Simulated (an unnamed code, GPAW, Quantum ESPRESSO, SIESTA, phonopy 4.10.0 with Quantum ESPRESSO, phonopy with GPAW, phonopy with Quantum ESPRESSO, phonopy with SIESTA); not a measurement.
**CsH (Fm-3m): bases and programs for finite displacements**

Wanted: supercells of CsH (Fm-3m) of one size, with several sources of forces.

Method: DFT LDA, plane waves, GBRV ultrasoft pseudopotentials (first level), in Quantum ESPRESSO 7.5.

Most raw output is cut from this account.

The database entry behind the starting cell differs from later determinations by our own check (0.1 to 0.3 % short, probably kX units), so it need not match the best structure at ambient conditions.

### Step 1. The structure

The structure is cubic, space group Fm-3m (No. 225). The conventional cell has a = 6.376 Å, b = 6.376 Å, c = 6.376 Å, α = 90.00°, β = 90.00°, γ = 90.00°. Cs has 6 H at 3.19 Å nearest. Nearest to H lie 6 Cs at 3.19 Å. Farther neighbours are not listed.

As a file:

```cif
data_structure
_symmetry_space_group_name_H-M 'Fm-3m'
_symmetry_Int_Tables_number 225
_cell_length_a 6.3760
_cell_length_b 6.3760
_cell_length_c 6.3760
_cell_angle_alpha 90.000
_cell_angle_beta 90.000
_cell_angle_gamma 90.000
_cell_volume 259.21
loop_
_atom_site_label
_atom_site_type_symbol
_atom_site_symmetry_multiplicity
_atom_site_Wyckoff_symbol
_atom_site_fract_x
_atom_site_fract_y
_atom_site_fract_z
_atom_site_occupancy
Cs1 Cs 4 a 0.00000 0.00000 0.00000 1
H1 H 4 b 0.00000 0.50000 0.00000 1
```

### Step 2. A first look

A cheap run with smearing and empty bands tells whether the crystal has a gap, which sets the smearing width and the k meshes later on.

This step: DFT LDA, scalar-relativistic, plane waves, PAW; PAW set soft_1 (unnamed code).

Input file input.yaml:

```yaml
crystal:
  lattice:
    - [-3.188, 0.0, 3.188]
    - [0.0, 3.188, 3.188]
    - [-3.188, 3.188, 0.0]
  atoms:
    - { symbol: Cs, position: [0.0, 0.0, 0.0] }
    - { symbol: H, position: [0.5, 0.5, 0.5] }
kpoints:
  mp_grid: { grid: [6, 6, 6] }
hamiltonian:
  xc: lda
  pseudopotentials: { kind: paw, paw: { folder: soft_1 }, xc_functional: pbe }
scf:
  occupations: { method: gaussian, width: 0.1 }
output:
  forces: true
  stress: true
  eigenvalues: true
```

Command:

```bash
$ dft run input.yaml --threads 4 --pin off --max-ram 9216MiB --backend cpu --events-out ev --progress --plain --runs-dir out
```

The job ended after 0.34 s (4 threads of Arm Neoverse V2, shared host; peak memory 0.28 GiB).

Numbers from this step:

| Item | Value |
| --- | --- |
| pressure | -1.252 GPa |
| gap on the k-mesh | 1.953 eV |
| volume per atom | 32.40 Å³ |

A gap of 2.0 eV opens on this mesh, so the crystal is taken as an insulator; the start stands at -1.3 GPa.

### Step 3. Relaxing the cell, Quantum ESPRESSO LDA

A level has its own equilibrium cell, which is sought here; levels that aren't relaxed below take the first one's cell. Plane waves with GBRV ultrasoft potentials: the basis doesn't move with the atoms and converges with the cutoff.

This step: DFT LDA, plane waves, GBRV ultrasoft pseudopotentials (Quantum ESPRESSO 7.5).

Input file relax.py:

```python
import os
import numpy as np
from ase.io import read, write
from ase.calculators.espresso import Espresso, EspressoProfile
from ase.constraints import FixSymmetry
from ase.optimize import BFGS
from ase.filters import FrechetCellFilter

def calculator(label):
    return Espresso(profile=EspressoProfile(command='mpirun -n 4 pw.x -nk 4', pseudo_dir=os.path.abspath('pseudo')), directory=label,
                    pseudopotentials={'Cs': 'Cs.upf', 'H': 'H.upf'}, kpts=(6, 6, 6),
                    input_data=dict(ecutwfc=54.0, ecutrho=324.0, occupations='smearing', smearing='gaussian', degauss=0.002, conv_thr=1e-10,
                                    mixing_beta=0.7, electron_maxstep=200, tprnfor=True, tstress=True))

atoms = read('POSCAR')
atoms.set_constraint(FixSymmetry(atoms, symprec=1e-3))
atoms.calc = calculator('relax')
opt = BFGS(FrechetCellFilter(atoms), trajectory='relax.traj')
if not opt.run(fmax=0.002, steps=80):
    raise RuntimeError('relaxation not converged')
print('cell', atoms.cell.cellpar().round(4), 'volume per atom', round(atoms.get_volume() / len(atoms), 4))
```

Input file POSCAR:

```
Cs H 
 1.0000000000000000
    -3.1880000000000002    0.0000000000000000    3.1880000000000002
     0.0000000000000000    3.1880000000000002    3.1880000000000002
    -3.1880000000000002    3.1880000000000002    0.0000000000000000
 Cs  H  
   1   1
Direct
 -0.0000000000000000  0.0000000000000000 -0.0000000000000000
  0.5000000000000000  0.5000000000000000  0.5000000000000000
```

Command:

```bash
$ python relax.py
```

The steps of the relaxation:

```
step  energy less that of the first step (eV)  volume (Å³)
   1                                   0.0000        64.80
   2                                  -0.0029        64.44
   3                                  -0.0369        55.42
   4                                  -0.0375        56.47
   5                                  -0.0375        56.36
```

```
conventional cell, symmetrised  before  after   change
                         a (Å)   6.376  6.086   -4.5 %
                         b (Å)   6.376  6.086   -4.5 %
                         c (Å)   6.376  6.086   -4.5 %
              volume (Å³/atom)   32.40  28.18  -13.0 %
```

Final coordinates:

```cif
data_structure
_symmetry_space_group_name_H-M 'P 1'
_symmetry_Int_Tables_number 1
_cell_length_a 4.3035
_cell_length_b 4.3035
_cell_length_c 4.3035
_cell_angle_alpha 60.000
_cell_angle_beta 60.000
_cell_angle_gamma 60.000
_cell_volume 56.36
loop_
_atom_site_label
_atom_site_type_symbol
_atom_site_fract_x
_atom_site_fract_y
_atom_site_fract_z
_atom_site_occupancy
Cs1 Cs 0.00000 0.00000 0.00000 1
H2 H 0.50000 0.50000 0.50000 1
```

Worked out from the results:

```
volume per atom : 28.18 Å³
```

The cutoff is raised for this step, since the stress converges more slowly than the forces and a low one would shrink the cell.

### Step 4. Forces on displaced supercells, Quantum ESPRESSO LDA (own cell)

Moving one atom of a 2×2×2 supercell by 0.01 Å and reading all forces gives a row of force constants; symmetry keeps the number of cells small.

Input file forces.py:

```python
import os
import numpy as np
from ase.io import read, write
from ase.calculators.espresso import Espresso, EspressoProfile
from glob import glob

def calculator(label):
    return Espresso(profile=EspressoProfile(command='mpirun -n 4 pw.x -nk 4', pseudo_dir=os.path.abspath('pseudo')), directory=label,
                    pseudopotentials={'Cs': 'Cs.upf', 'H': 'H.upf'}, kpts=(3, 3, 3),
                    input_data=dict(ecutwfc=40.0, ecutrho=240.0, occupations='smearing', smearing='gaussian', degauss=0.002, conv_thr=1e-10,
                                    mixing_beta=0.7, electron_maxstep=200, tprnfor=True, tstress=False))

forces = []
for name in sorted(glob('POSCAR-*')):
    atoms = read(name, format='vasp')
    atoms.calc = calculator(name.replace('POSCAR', 'disp'))
    forces.append(atoms.get_forces())
    print(name, 'energy', round(atoms.get_potential_energy(), 6), 'eV  largest force', round(float(abs(forces[-1]).max()), 5), 'eV/A', flush=True)
np.save('forces.npy', np.array(forces))
```

Input file POSCAR:

```
Cs H 
 1.0000000000000000
    -3.0430274000000010    0.0000000000000000    3.0430274000000010
     0.0000000000000000    3.0430274000000002    3.0430274000000010
    -3.0430274000000010    3.0430274000000006    0.0000000000000000
 Cs  H  
   1   1
Direct
 -0.0000000000000000  0.0000000000000000  0.0000000000000000
  0.4999999999999998  0.5000000000000001  0.5000000000000001
```

Input file displace.py:

```python
import phonopy
from phonopy.interface.calculator import read_crystal_structure, write_supercells_with_displacements

cell, info = read_crystal_structure('POSCAR', interface_mode='vasp')
ph = phonopy.Phonopy(cell, supercell_matrix=[2, 2, 2], primitive_matrix='P')
ph.generate_displacements(distance=0.01)
write_supercells_with_displacements('vasp', ph.supercell, ph.supercells_with_displacements)
ph.save('phonopy_disp.yaml')
print(len(ph.supercells_with_displacements), 'displaced supercells of', len(ph.supercell), 'atoms')
```

Command:

```bash
$ python displace.py
$ python forces.py
```

The largest force component is 0.0086 eV/Å. The forces are taken at 40 Ry, well under the cutoff of the relaxation, so they carry a larger basis error.

### Step 5. From forces to phonons, Quantum ESPRESSO LDA (own cell)

Forces over shifts give the constants, symmetry fills in the rest, and the drift of the forces is removed so that the acoustic modes vanish at Γ. Only wavevectors that fit the supercell are exact.

Input file phonons.py:

```python
import numpy as np
import phonopy

ph = phonopy.load('phonopy_disp.yaml', produce_fc=False, is_nac=False)
f = np.load('forces.npy')
ph.forces = f - f.mean(axis=1, keepdims=True)
ph.produce_force_constants()
ph.symmetrize_force_constants()
ph.run_mesh([2, 2, 2], is_gamma_center=True)
for q, w, x in zip(ph.mesh.qpoints, ph.mesh.weights, ph.mesh.frequencies):
    print('q', np.round(q, 4), 'weight', w, 'THz', np.round(x, 3))
ph.run_mesh([15, 15, 15], is_gamma_center=True)
ph.run_thermal_properties(temperatures=[100, 300], cutoff_frequency=0.05)
for t, F, S, C in zip(*ph.thermal_properties.thermal_properties):
    print(f'T {t:.0f} K  F {F:.3f} kJ/mol  S {S:.3f} J/K/mol  Cv {C:.3f} J/K/mol')
```

Command:

```bash
$ python phonons.py
```

Worked out from the results:

| Item | Value |
| --- | --- |
| share of modes beyond 3i cm⁻¹ on the dense interpolated mesh | 0 |
| mean frequency | 301.3 cm⁻¹ |
| Debye temperature (second moment) | 740 K |
| logarithmic mean frequency | 153.3 cm⁻¹ |
| lowest frequency on the path | 0 cm⁻¹ |
| highest optical zone-centre mode (no LO-TO term) | 454.2 cm⁻¹ |
| lowest optical zone-centre mode | 454.2 cm⁻¹ |
| lowest mode on the q mesh (acoustic ones at the zone centre apart) | 26.8 cm⁻¹ |
| zero-point energy per atom | 56.04 meV |
| heat capacity at 300 K | 19.51 J/(mol atoms K) |
| vibrational entropy at 300 K | 35.84 J/(mol atoms K) |

No LO-TO term; unit eigenvectors of the mass-weighted matrix. The modes at Γ (shares of kinetic energy by element, %):

```
mode  frequency (cm⁻¹)  symmetry  Cs %  H %
   1               0.0       T1u    99    1
   2               0.0       T1u    99    1
   3               0.0       T1u    99    1
   4             454.2       T1u     1   99
   5             454.2       T1u     1   99
   6             454.2       T1u     1   99
```

Displacements in mode 6 (454.2 cm⁻¹), the largest set to 1:
```
Cs1 -0.01  0.00  0.00
H2   1.00  0.00  0.49
```

Frequencies (cm⁻¹) at each irreducible wavevector; negative means imaginary. Frequencies by wavevector:

```
q (fractions)  star  mode 1  mode 2  mode 3  mode 4  mode 5  mode 6
        0 0 0     1       0       0       0   454.2   454.2   454.2
     -0.5 0 0     4   41.85   41.85   63.71     570     570   741.8
  -0.5 -0.5 0     3    26.8    26.8   56.77   473.9   473.9   520.6
```

Phonopy, no LO-TO term. Phonon branches along the path, in cm⁻¹:

```
    point  branch 1  branch 2  branch 3  branch 4  branch 5  branch 6
        Γ         0         0         0       454       454       454
  halfway        26        26        52       521       521       542
        X        27        27        57       474       474       521
  halfway        31        36        56       481       503       533
        U        38        48        52       498       561       568
jump to K        38        48        52       498       561       568
  halfway        33        37        53       507       562       621
        Γ         0         0         0       454       454       454
  halfway        32        32        48       515       515       615
        L        42        42        64       570       570       742
  halfway        42        46        58       534       561       666
        W        47        47        47       529       552       552
  halfway        36        40        54       502       509       541
        X        27        27        57       474       474       521
```

The phonon density of states has structure finer than the step of the table below, so its rows give means over 25 cm⁻¹, whole bins alone (the curve runs from -10 to 772 cm⁻¹). Peaks (cm⁻¹: height): Cs 39.2: 0.101; H 516.2: 0.0347, 560.5: 0.0279.

Phonopy on the run's constants, 17x17x17 mesh, Gaussian sigma 5.6 cm-1. The phonon density of states by wavenumber; means over each step; values in 1/cm⁻¹/cell:

```
wavenumber (cm⁻¹)       Cs        H
               25   0.0367   1.1e-4
               50   0.0760   9.4e-5
               75  0.00636   3.5e-6
              100        0        0
              125        0        0
              150        0        0
              175        0        0
              200        0        0
              225        0        0
              250        0        0
              275        0        0
              300        0        0
              325        0        0
              350        0        0
              375        0        0
              400        0        0
              425        0        0
              450   1.1e-6   3.1e-4
              475   2.0e-5  0.00374
              500   5.0e-5   0.0176
              525   5.2e-5   0.0285
              550   4.2e-5   0.0253
              575   2.4e-5   0.0170
              600   1.0e-5  0.00656
              625   1.8e-6  0.00655
              650        0  0.00605
              675        0  0.00400
              700        0  0.00262
              725        0  0.00140
              750        0   1.4e-4
```

Harmonic thermodynamic functions per atom, summed by phonopy over a mesh off the zone centre; melting is ignored. Thermodynamic functions:

```
T (K)  F_vib (meV/atom)  S (J/mol-atom/K)  C_V (J/mol-atom/K)
    0             56.04                 0                   0
   50             53.69             10.88               10.91
  100             45.76             18.96               12.35
  200             20.77             28.59               16.17
  300            -12.75             35.84               19.51
  400            -53.05             41.74               21.44
  500            -98.93             46.65               22.54
  600            -149.5             50.83               23.21
  700            -204.1             54.44               23.64
  800            -262.2             57.62               23.93
  900            -323.4             60.45               24.13
 1000            -387.4                63               24.28
```

The lowest mode on the 2×2×2 mesh, acoustic ones at Γ apart, lies at 27 cm⁻¹.

### Step 6. The level's own cell, SIESTA LDA DZP

A level has its own equilibrium cell, which is sought here; levels that aren't relaxed below take the first one's cell. Strictly confined atomic orbitals (DZP) keep the basis small; forces then carry an error of the basis and a ripple from the real-space grid.

This step: DFT LDA, numerical atomic orbitals (DZP), PseudoDojo norm-conserving pseudopotentials converted to PSML (SIESTA 5.4.2).

Input file relax.py:

```python
import os
import numpy as np
from ase.io import read, write
from ase.units import Rydberg
from ase.calculators.siesta import Siesta
from ase.calculators.siesta.parameters import Species
from ase.constraints import FixSymmetry
from ase.optimize import BFGS
from ase.filters import FrechetCellFilter

def calculator(label):
    return Siesta(label='siesta', directory=label, command='mpirun -n 4 siesta < PREFIX.fdf > PREFIX.out', xc='PW92', basis_set='DZP',
                  energy_shift=0.002 * Rydberg, mesh_cutoff=800 * Rydberg, spin='non-polarized', pseudo_path=os.path.abspath('pseudo'), symlink_pseudos=True,
                  species=[Species(symbol=e, basis_set='DZP', pseudopotential=e + '.psml') for e in ['Cs', 'H']],
                  fdf_arguments={'kgrid.MonkhorstPack': ['6 0 0 0.0', '0 6 0 0.0', '0 0 6 0.0'], 'SCF.DM.Tolerance': 1e-6, 'MaxSCFIterations': 200, 'SCF.MustConverge': True,
                                 'ElectronicTemperature': '0.01 eV', 'SCF.Mixer.Weight': 0.2, 'SCF.Mixer.History': 8, 'Diag.ParallelOverK': True,
                                 'Grid.CellSampling': ['0.5 0.5 0.0', '0.5 0.0 0.5', '0.0 0.5 0.5']})

atoms = read('POSCAR')
atoms.set_constraint(FixSymmetry(atoms, symprec=1e-3))
atoms.calc = calculator('relax')
opt = BFGS(FrechetCellFilter(atoms), trajectory='relax.traj')
if not opt.run(fmax=0.002, steps=80):
    raise RuntimeError('relaxation not converged')
print('cell', atoms.cell.cellpar().round(4), 'volume per atom', round(atoms.get_volume() / len(atoms), 4))
```

POSCAR is that of step 4.

Command:

```bash
$ python relax.py
```

Relaxation path:

```
step  energy less that of the first step (eV)  volume (Å³)
   1                                   0.0000        56.36
   2                                  -0.0029        56.68
   3                                  -0.0257        61.85
   4                                  -0.0258        62.32
```

```
conventional cell, symmetrised  before  after   change
                         a (Å)   6.086  6.294   +3.4 %
                         b (Å)   6.086  6.294   +3.4 %
                         c (Å)   6.086  6.294   +3.4 %
              volume (Å³/atom)   28.18  31.16  +10.6 %
```

The relaxed structure:

```cif
data_structure
_symmetry_space_group_name_H-M 'P 1'
_symmetry_Int_Tables_number 1
_cell_length_a 4.4503
_cell_length_b 4.4503
_cell_length_c 4.4503
_cell_angle_alpha 60.000
_cell_angle_beta 60.000
_cell_angle_gamma 60.000
_cell_volume 62.32
loop_
_atom_site_label
_atom_site_type_symbol
_atom_site_fract_x
_atom_site_fract_y
_atom_site_fract_z
_atom_site_occupancy
Cs1 Cs 0.00000 0.00000 0.00000 1
H2 H 0.50000 0.50000 0.50000 1
```

Numbers from this step:

```
volume per atom : 31.16 Å³
```

Its volume is 10.6 % above that of the first level, more than one functional should allow: the basis or the potentials of one of the two are at fault.

### Step 7. Displaced cells, SIESTA LDA DZP (own cell)

Input file forces.py:

```python
import os
import numpy as np
from ase.io import read, write
from ase.units import Rydberg
from ase.calculators.siesta import Siesta
from ase.calculators.siesta.parameters import Species
from glob import glob

def calculator(label):
    return Siesta(label='siesta', directory=label, command='mpirun -n 4 siesta < PREFIX.fdf > PREFIX.out', xc='PW92', basis_set='DZP',
                  energy_shift=0.002 * Rydberg, mesh_cutoff=800 * Rydberg, spin='non-polarized', pseudo_path=os.path.abspath('pseudo'), symlink_pseudos=True,
                  species=[Species(symbol=e, basis_set='DZP', pseudopotential=e + '.psml') for e in ['Cs', 'H']],
                  fdf_arguments={'kgrid.MonkhorstPack': ['3 0 0 0.0', '0 3 0 0.0', '0 0 3 0.0'], 'SCF.DM.Tolerance': 1e-6, 'MaxSCFIterations': 200, 'SCF.MustConverge': True,
                                 'ElectronicTemperature': '0.01 eV', 'SCF.Mixer.Weight': 0.2, 'SCF.Mixer.History': 8, 'Diag.ParallelOverK': True,
                                 'Grid.CellSampling': ['0.5 0.5 0.0', '0.5 0.0 0.5', '0.0 0.5 0.5']})

forces = []
for name in sorted(glob('POSCAR-*')):
    atoms = read(name, format='vasp')
    atoms.calc = calculator(name.replace('POSCAR', 'disp'))
    forces.append(atoms.get_forces())
    print(name, 'energy', round(atoms.get_potential_energy(), 6), 'eV  largest force', round(float(abs(forces[-1]).max()), 5), 'eV/A', flush=True)
np.save('forces.npy', np.array(forces))
```

Input file POSCAR:

```
Cs H 
 1.0000000000000000
    -3.1468541999999990    0.0000000000000000    3.1468541999999990
     0.0000000000000000    3.1468541999999990    3.1468541999999986
    -3.1468541999999990    3.1468541999999990    0.0000000000000000
 Cs  H  
   1   1
Direct
 -0.0000000000000000  0.0000000000000000 -0.0000000000000000
  0.5000000000000000  0.5000000000000000  0.5000000000000000
```

displace.py is that of step 4.

Command:

```bash
$ python displace.py
$ python forces.py
```

Numbers from this step:

```yaml
net_force_left_over_by_displaced_cell: 4.00e-5, 1.00e-5 eV/Å
```

The largest force components lie between 0.0095 and 0.012 eV/Å.

[end of part 1 of 2]

[Host names and launcher messages were left out of these logs when they were recorded.]

[Logs are printed without paths, hosts, clocks, repeated set-up lines and the standing remarks that a program may print on its own settings, such as how far it seeks lower states.]

[Hosts, paths, dates, database ids (printed as entryN), source tags and the programs' standing remarks are cut or masked in the printed files.]
